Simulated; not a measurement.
# Charge state −1 of Te_S in SrAl2S4 (Cccm), part 2 of 2

Wanted: the geometry of Te_S at charge −1 in SrAl2S4 (Cccm), and the states that it brings. We take a cell of 56 host atoms with 1 S taken out and 1 Te put in.

Plane-wave PAW DFT, PBEsol; relaxation and single points of a defect supercell at fixed charge in a uniform background.

So far: Starting point; Geometry, PBEsol.

## Step 3: Levels and charges at this geometry

Level of this step: plane-wave PAW DFT, PBEsol; single point of a charged defect supercell on the structure relaxed with PBEsol.

The relaxed structure is kept and the sampling changed to a 2×2×2 shifted mesh. This run also reports how far each state near the gap is spread, and the spin density at the nuclei.

The sampling is now a 2×2×2 shifted mesh.

qm1_M1.point/input.yaml reads:

```yaml
crystal:
  checkpoint: "../qm1_M1.relax.run"
  host: checkpoint
total_charge: -1
basis:
  ecutwfc: 420
  xc_grid: 2
hamiltonian:
  xc: pbesol
kpoints:
  mp_grid: { grid: [2, 2, 2], shift: [0.5, 0.5, 0.5] }
magnetization:
  spin_polarized: true
  initial_magnetization: 1
  spin_locking: { lock_magnetization: hard }
scf:
  occupations: { method: fermi_dirac, width: 0.01 }
  max_iter: 60
output:
  forces: true
  eigenvalues: true
  charged_corrections:
    epsilon: [5.15, 4.65, 4.64]
    static_epsilon: [9.32, 8.46, 7.92]
    defect_position: [0.417431, 0.417431, 0.832569]
  eigenstates: { localisation: true }
  populations: true
  efg: {}
  band_densities: [{ bands: [v1, v1] }, { bands: [c1, c1] }]
  write_density: true
  write_potential: true
  volumetric_format: npy
checkpoint:
  read: "../qm1_M1.relax.run"
  write: "../qm1_M1.point.run"
  compress: false
  write_wavefunctions: false
  write_every: 100000
```

On the command line:

```bash
> dft run input.yaml --threads 4 --pin off --max-ram 7536MiB --backend cpu --events-out ev --progress --plain --runs-dir out
```

Numbers of over 12 decimals in the logs are rounded to 6 here.

The log of the run:

```text
[...]
crystal.checkpoint: the structure is that of <dir>, a `relax` run, at its step 6: its result, under pbesol at a charge of -1 e; 56 atoms read, 0 with a starting moment; crystal.structure_sha256 for this input is
Sr, Te: output.efg is read without spin–orbit coupling, which moves field gradients at and beside such atoms by some per cent and up to a factor of two; PAW files take it under magnetization.noncollinear and magnetization.spin_orbit
[...]
Crystal: 56 atoms, lattice volume = 1277.713 Å³
Basis set: ecut = 420 eV, 24919 PW (Γ), exchange–correlation on 200×162×160 points (8 copies of the dense FFT grid, shifted against one another)
Bands: 222, of which v1, the nominal top of the filled ones, is band 166 counted from 1 (165 counted from 0)
Symmetry: 1 space group operations
[...]
k-points: 4 of 8 (time reversal used)
[...]
Stability of the state it starts from, as read at its close in the collinear treatment: not read negative (Ritz values of 1 − χ₀K, real part plus size of imaginary part, from 0.93 to 1.3, by its mixing steps under no symmetry); [...]
Starting moments: Σ|m| = 1 μB on 56 of 56 sites; this step starts from the density that it was given
[...]
iter 1 solved again at ethr=4.94e-6 eV; its pass at ethr=3.10e-3 eV (dr2=1.64e-2 eV) is discarded
SCF iter   1: F=—  HF=-70736.284468 eV  |F-HF|=—  |Δ(HF+E_count)|=         —  Δρ=5.78e-4 (↑5.78e-4 ↓1.22e-4)  dr2=1.29e-2  dr2_m=9.44e-4  M=1.000 μB ∫|m|=1.047 μB  β_m=0.30  ethr=4.94e-6  ⟨swp⟩=10.9  Hψ=15531  notcnv=0  defer=2
[...]
spin=Collinear: Kerker preconditioning applied to the charge; magnetization (m = ρ↑ − ρ↓) channel mixes plain (no charge-response kernel on spin).
SCF iter   2: F=—  HF=-70736.285924 eV  |F-HF|=—  |Δ(HF+E_count)|=   1.46e-3  Δρ=4.53e-4 (↑4.53e-4 ↓8.90e-5)  dr2=9.58e-3  dr2_m=5.38e-4  M=1.000 μB ∫|m|=1.045 μB  β_m=0.55  ethr=3.90e-6  ⟨swp⟩=1.9  Hψ=1908  notcnv=0  defer=1
[...]
SCF iter  10: F=-70736.288351 eV  HF=-70736.288351 eV  |F-HF|=5.34e-9  |Δ(HF+E_count)|=   6.27e-8  Δρ=3.19e-7 (↑3.19e-7 ↓2.97e-7)  dr2=2.16e-8  dr2_m=8.29e-11  M=1.000 μB ∫|m|=1.041 μB  ethr=3.02e-11  ⟨swp⟩=17.2  Hψ=14649  notcnv=0
SCF 1 converged in 10 iterations: F = -70736.288351 eV  dr2 = 2.16e-8
[...]
SCF converged after 10 iterations
[...]
Magnetization: 1.0000 μB (166.0000 up, 165.0000 down)
Absolute magnetization: 1.0415 μB (∫|ρ↑−ρ↓|, with the PAW one-centre terms)
[...]
Per-site moments (μB) at R_I (Å): [(0.012557, 1.248409), (0.015678, 1.261919), (0.012227, 1.250981), [... 53 left out ...]
Free energy (F): -70736.288351 eV
[...]
Internal energy: -70736.284903 eV  (E = F + TS)
E sigma→0 (E₀):  -70736.286627 eV
Entropy (-TS):   -0.003449 eV (-0.062 meV/atom)
Fermi energy:    8.540548 (↑ 8.568057, ↓ 6.682605) eV
[...]
--- Forces (eV/Å), atoms counted from 1 ---
  atom   1  Sr    -0.02312621    -0.00984195    -0.03089156
  atom   2  Sr    -0.01276737    -0.00081660    -0.00415462
  [... 3 atoms left out ...]
  atom   6  Sr    -0.01954369    -0.00420832     0.02181216
  [... 1 atom left out ...]
  atom   8  Sr     0.03410537    -0.00296065     0.00451924
  [... 3 atoms left out ...]
  atom  12  Al     0.06490474    -0.05928198    -0.02206870
  [... 1 atom left out ...]
  atom  14  Al    -0.06091240     0.05186774    -0.01300110
  [... 3 atoms left out ...]
  atom  18  Al    -0.02090727    -0.01688679     0.01296947
  [... 2 atoms left out ...]
  atom  21  Al     0.01641501     0.03022359     0.01066105
  [... 26 atoms left out ...]
  atom  48  S      0.03217210     0.01290468     0.09521477
  atom  49  S      0.02249063     0.00890667    -0.00248880
  [... 2 atoms left out ...]
  atom  52  S      0.00328608    -0.00546189    -0.01008280
  [... 1 atom left out ...]
  atom  54  Te    -0.02873685    -0.00956222    -0.08030007
  [... 2 atoms left out ...]
  max |Σ_I F_I| component: 6.87e-6 eV/Å
--- PAW observables at the nuclei: V_zz in 10²¹ V/m², potentials from the cell's mean, atoms counted from 1 ---
  [... 10 lines on atoms farther from the defect left out ...]
  atom   6  Sr V_zz =    +3.504930   η = 0.3462   by run symmetry: allowed
            electrostatic potential = -5506.570017 V   contact ρ = 400380.954534 e/Å³   contact ρ_s (e/Å³): all electrons +0.171584, valence +0.168860
  [... 2 lines on atoms farther from the defect left out ...]
  atom   8  Sr V_zz =    +3.598882   η = 0.3741   by run symmetry: allowed
[...]
atom  12  Al V_zz =    -1.054909   η = 0.1249   by run symmetry: allowed
[...]
atom  14  Al V_zz =    -1.086892   η = 0.1610   by run symmetry: allowed
[...]
atom  18  Al V_zz =    -1.201308   η = 0.1398   by run symmetry: allowed
[...]
atom  21  Al V_zz =    -1.219816   η = 0.1807   by run symmetry: allowed
[...]
atom  48  S  V_zz =    -5.171190   η = 0.9158   by run symmetry: allowed
[...]
atom  49  S  V_zz =    -4.798109   η = 0.6900   by run symmetry: allowed
[...]
atom  52  S  V_zz =    -4.813731   η = 0.6675   by run symmetry: allowed
[...]
atom  54  Te V_zz =   -21.631896   η = 0.0446   by run symmetry: allowed
[...]
F Makov-Payne    = n/a  (the rows are of the electrons' constant alone; dft place-levels tells what screens the charge)
[...]
--- Band table (eV; the first three rows and the last of 8) ---
[...]
[... further k-points left out ...]
--- Löwdin populations: 56 sites ---
  site symbol       q [e]    m [muB]
     0     Sr      8.3405     0.0170
     1     Sr      8.3382     0.0175
  [... 3 atoms left out ...]
     5     Sr      8.3569     0.0273
  [... 1 atom left out ...]
     7     Sr      8.3562     0.0268
  [... 3 atoms left out ...]
    11     Al      2.5742     0.0366
  [... 1 atom left out ...]
    13     Al      2.5732     0.0371
  [... 3 atoms left out ...]
    17     Al      2.4769     0.0159
  [... 2 atoms left out ...]
    20     Al      2.4777     0.0153
  [... 26 atoms left out ...]
    47      S      6.5497     0.0048
    48      S      6.5709     0.0003
  [... 2 atoms left out ...]
    51      S      6.5702     0.0003
  [... 1 atom left out ...]
    53     Te     16.3556     0.0071
  [... 2 atoms left out ...]
  spilling = 0.013547 (of n_electrons = 331.000000)
--- Band densities, each state counted as filled ---
  window                                       electrons  max residual (eV)  cut levels
  bands: [v1, v1]                    1.000000 + 1.000000             4.3e-4           0
  bands: [c1, c1]                    1.000000 + 1.000000             4.0e-4           0
```

Elapsed: 3.9 min, on 4 threads of Arm Neoverse V1, shared host; peak memory 5.6 GiB.

Reading the cycles: dr2 is the Hartree energy of the density residual (eV), the measure of convergence; HF is the Harris–Foulkes estimate of the energy, which meets the free energy F at convergence.

Under PBEsol at a 2×2×2 shifted mesh the largest force component on this structure is 0.10 eV/Å.

States next to the filling edge at the first k-point, on the run's own zero (eigenstates.tsv). The participation number counts the atoms that a state is spread over, of 56; bands count from 0.

| spin | band | energy (eV) | occupation | participation | largest share on | share |
| --- | --- | --- | --- | --- | --- | --- |
| down | 159 | 4.359 | 1.00 | 28.6 | S45 | 0.08 |
| down | 160 | 4.403 | 1.00 | 27.6 | S44 | 0.06 |
| down | 161 | 4.432 | 1.00 | 23.6 | S33 | 0.06 |
| down | 162 | 4.598 | 1.00 | 10.0 | Te54 | 0.27 |
| down | 163 | 4.726 | 1.00 | 11.4 | Te54 | 0.22 |
| down | 164 | 4.831 | 1.00 | 4.2 | Te54 | 0.47 |
| down | 165 | 8.513 | 0.00 | 43.0 | Sr6 | 0.05 |
| down | 166 | 8.630 | 0.00 | 47.9 | Al14 | 0.04 |
| down | 167 | 8.658 | 0.00 | 47.3 | Al21 | 0.05 |
| down | 168 | 8.699 | 0.00 | 49.6 | Al14 | 0.04 |
| down | 169 | 8.739 | 0.00 | 52.1 | Al20 | 0.03 |
| up | 161 | 4.426 | 1.00 | 23.7 | S33 | 0.06 |
| up | 162 | 4.587 | 1.00 | 10.2 | Te54 | 0.26 |
| up | 163 | 4.718 | 1.00 | 11.6 | Te54 | 0.22 |
| up | 164 | 4.816 | 1.00 | 4.3 | Te54 | 0.47 |
| up | 165 | 8.417 | 1.00 | 41.0 | Sr6 | 0.05 |
| up | 166 | 8.559 | 0.72 | 49.3 | Sr5 | 0.04 |
| up | 167 | 8.620 | 0.01 | 46.8 | Al21 | 0.05 |
| up | 168 | 8.659 | 0.00 | 49.3 | Al14 | 0.04 |
| up | 169 | 8.699 | 0.00 | 51.4 | Sr1 | 0.03 |
| up | 170 | 8.771 | 0.00 | 46.2 | Sr2 | 0.05 |
| up | 171 | 8.828 | 0.00 | 48.1 | Al12 | 0.04 |

Löwdin populations of the atoms near the centre, and their excess over far atoms of the same element, which can also hold differences between inequivalent host sites (the log counts sites from 0):

| atom | distance from the centre (Å) | electrons | excess |
| --- | --- | --- | --- |
| Te54 | 0.20 | 16.356 | - |
| Al12 | 2.41 | 2.574 | 0.104 |
| Al14 | 2.42 | 2.573 | 0.103 |
| Sr6 | 3.26 | 8.357 | 0.017 |
| Sr8 | 3.27 | 8.356 | 0.016 |
| S49 | 3.49 | 6.571 | -0.001 |
| S52 | 3.50 | 6.570 | -0.002 |
| S48 | 3.51 | 6.550 | -0.023 |

The atoms' spheres hold 0.23 of the 1 μB, none over 0.02 μB.

Contact couplings A = (2/3) μ0 ge μB gN μN ρs / (2S h), for each element's most abundant magnetic isotope:

| atom | isotope | distance from the centre (Å) | contact spin density (e/Å³) | A (MHz) |
| --- | --- | --- | --- | --- |
| Al12 | 27Al | 2.41 | 0.600 | 103.7 |
| Al14 | 27Al | 2.42 | 0.593 | 102.5 |
| Al19 | 27Al | 5.68 | 0.251 | 43.4 |
| Al10 | 27Al | 5.76 | 0.249 | 43.0 |
| Al24 | 27Al | 5.68 | 0.236 | 40.8 |
| Al16 | 27Al | 5.77 | 0.232 | 40.1 |
| Al18 | 27Al | 3.80 | 0.187 | 32.3 |
| Al22 | 27Al | 6.32 | 0.176 | 30.4 |
| Al20 | 27Al | 6.53 | 0.163 | 28.1 |
| Al21 | 27Al | 3.80 | 0.158 | 27.4 |

Electrostatic potential energy in the ac plane at fractional y = 0.417, through the centre, with atoms of Sr and Al and S and Te within 0.45 Å of it. With pseudopotentials it is smooth inside the atoms' cores, unlike the true potential.

Values in eV, 13 rows by 16 columns, each cell a mean:
```
  7  -9  -2   9   7  -4   1  10   9   1   3   9  10   5   4   8
  9   6   1   8   8  -3   6   0  10   7   3   9  10  -3 -25  -2
  6   9  10   9   9   3   1  -4   6   9   9   8   7   6 -18 -23
 -1  -3   7  10  10  10   6  -1   1   1   8   7  -5  -9   4   0
  1 -10  -5   9  10  10  10  10   1 -10  -4   7  -6 -31 -14   7
  7  -1  -6   6  10  11  11  11   8  -4 -10   4   6 -11 -19   3
  6  -5   3   8  10   9  10  10   9   4   3   6   9   7   4   6
  9  -3  -7   8   9   0  -9   8  10   4   1   9  10  -1 -10   7
  8   9   7   8   9   2 -26 -16   8   9   7   8   9   1 -26 -15
  2   5   9  10   9   9  -2 -15   3   7   9   7   2   4  -3 -15
 -2 -10   2  10  10  10  10   8  -4  -8   4   7 -10 -24  -1   7
  5  -8  -8   7  10  10  10  10   3  -8  -7   7   2 -26 -22   5
  7   2   2   7   9  10  10  11   9   2  -2   6   9   2  -6   4
```
Columns run along a (14.7 Å; values clipped at the 3rd and 97th percentile), rows up along c (11.9 Å). Atoms in or near the plane, at fractional coordinates: Sr at (0.88, 0.12), Sr at (0.88, 0.62), Al at (0.62, 0.12), Al at (0.63, 0.61), Al at (0.13, 0.13), Al at (0.13, 0.63), S at (0.92, 0.33), S at (0.92, 0.83), S at (0.42, 0.33), Te at (0.41, 0.84).

Valence density in the ac plane at fractional y = 0.417, through the centre, with atoms of Sr and Al and S and Te within 0.45 Å of it. It is the smooth field of the valence electrons, not physical close to the nuclei.

Values in units of 1e0 e/Å³, 13 rows by 16 columns, each cell a mean:
```
0.2 0.7 0.6 0.1 0.2 0.6 0.4 0.1 0.1 0.5 0.4 0.1 0.1 0.3 0.3 0.1
0.1 0.3 0.5 0.2 0.1 2.1 8.1 0.9 0.1 0.2 0.4 0.2 0.1 0.6 0.9 0.5
0.3 0.1 0.1 0.1 0.1 0.4 5.3 2.5 0.2 0.1 0.1 0.1 0.1 0.2 0.8 0.9
0.4 0.2 0.1 0.0 0.0 0.0 0.2 0.5 0.3 0.1 0.1 0.1 0.5 0.7 0.3 0.5
0.2 0.1 0.2 0.1 0.0 0.0 0.0 0.1 0.2 0.1 0.2 0.1 0.5 2.4 1.1 0.1
0.2 0.2 0.2 0.1 0.0 0.0 0.0 0.0 0.1 0.2 0.1 0.1 0.1 0.8 1.2 0.2
0.2 0.7 0.4 0.1 0.1 0.1 0.1 0.0 0.1 0.4 0.3 0.1 0.1 0.1 0.2 0.1
0.1 0.5 0.7 0.2 0.1 0.5 0.7 0.2 0.1 0.4 0.5 0.1 0.1 0.5 0.7 0.2
0.1 0.1 0.3 0.2 0.1 0.4 0.8 0.8 0.1 0.1 0.2 0.2 0.1 0.4 0.8 0.8
0.4 0.1 0.1 0.0 0.0 0.1 0.5 0.9 0.4 0.1 0.1 0.1 0.2 0.2 0.5 0.9
0.3 0.2 0.2 0.1 0.0 0.0 0.0 0.2 0.3 0.1 0.1 0.1 0.7 1.7 0.4 0.2
0.1 0.2 0.2 0.1 0.0 0.0 0.0 0.0 0.1 0.1 0.2 0.1 0.2 1.9 1.5 0.1
0.2 0.4 0.2 0.1 0.1 0.1 0.0 0.0 0.1 0.3 0.2 0.1 0.1 0.2 0.5 0.1
```
Columns run along a (14.7 Å), rows up along c (11.9 Å). Atoms in or near the plane, at fractional coordinates: Sr at (0.88, 0.12), Sr at (0.88, 0.62), Al at (0.62, 0.12), Al at (0.63, 0.61), Al at (0.13, 0.13), Al at (0.13, 0.63), S at (0.92, 0.33), S at (0.92, 0.83), S at (0.42, 0.33), Te at (0.41, 0.84).

From the caveats of place-levels on the PBEsol run of this state at a 2×2×2 shifted mesh, each cut to its opening words:

- charge −1 (1 μB): it parts from the run at its places by a charge that spreads by about 4 Å along one vector (1.6 Å or more is wide), by its potential at epsilon [5.15, 4.65, [...]
- charge −1 (1 μB): a band-filling correction moves a carrier to the host's band edge, which changes its energy by -0.263 eV
- charge −1 (1 μB): its displacements don't fall off away from the defect: farther atoms stand 0.036 Å off the host's places
- charge −1 (1 μB): its moments are held at its close (magnetization.spin_locking), by a field of 0.028 eV a Bohr magneton, and its energy and levels are of the state that this [...]

## Step 4: Outcome

```json
{
  "charge": "−1",
  "total moment": "1.00 μB, locked in the input",
  "energy gained in the first finished relaxation of this state as set up": "1.86 eV, from the randomly displaced start",
  "largest displacement from the ideal sites": "0.20 Å",
  "neighbours of Te54": "Al 2.57, Al 2.57, Sr 3.21, Sr 3.21, S 3.39, S 3.40 Å",
  "move of Te54 off its site": "0.20 Å",
  "states at the filling edge": "filled in part"
}
```

**Reading.** At charge −1 the cell relaxes by 1.86 eV from its start (a figure that depends in part on that start) in its first finished relaxation; after the last one (PBEsol) atoms stand up to 0.20 Å from the ideal sites. place-levels (PBEsol) holds charge −1 at 1 μB, and puts (0/−1) at 3.84 eV (with band filling) above the valence top, with a gap of 3.80 eV. The energy fell by 1.855 eV from the randomly displaced start; against the sites as typed, Te54 ends farthest off, by 0.20 Å, once the mean shift is taken out. Against a neutral run at the same places, place-levels reads the difference in charge as wide (4.00 Å where it is widest against the cell, wide from 1.60 Å); the carrier so read can be that of either run. Under PBEsol at a 2×2×2 shifted mesh, some levels at the filling edge are filled in part, under a smearing of 0.01 eV. Under PBEsol at a 2×2×2 shifted mesh, the place-levels run that reads this state adds a band-filling term of -0.26 eV, which it does where it finds carriers beyond a band edge of the host. Under PBEsol the spin or a carrier reads as spread out; as far as it is, those hyperfine couplings shrink as the cell grows and aren't those of a centre alone. Limits: PBEsol makes the gap too small and tends to spread out bound carriers; spin–orbit coupling, which can matter with heavy atoms, is left out.

[Logs are printed without paths, hosts, clocks, repeated set-up lines and the standing remarks that a program may print on its own settings, such as how far it seeks lower states.]

[Hosts, paths, dates, database ids (printed as entryN), source tags and the programs' standing remarks are cut or masked in the printed files.]

[A defect's name tells the site on which it was built; relaxed atoms can leave that site.]

[For some hosts the program warned that the k-mesh of the response run may be too coarse for force constants and the static dielectric constant; such warnings are not shown here.]
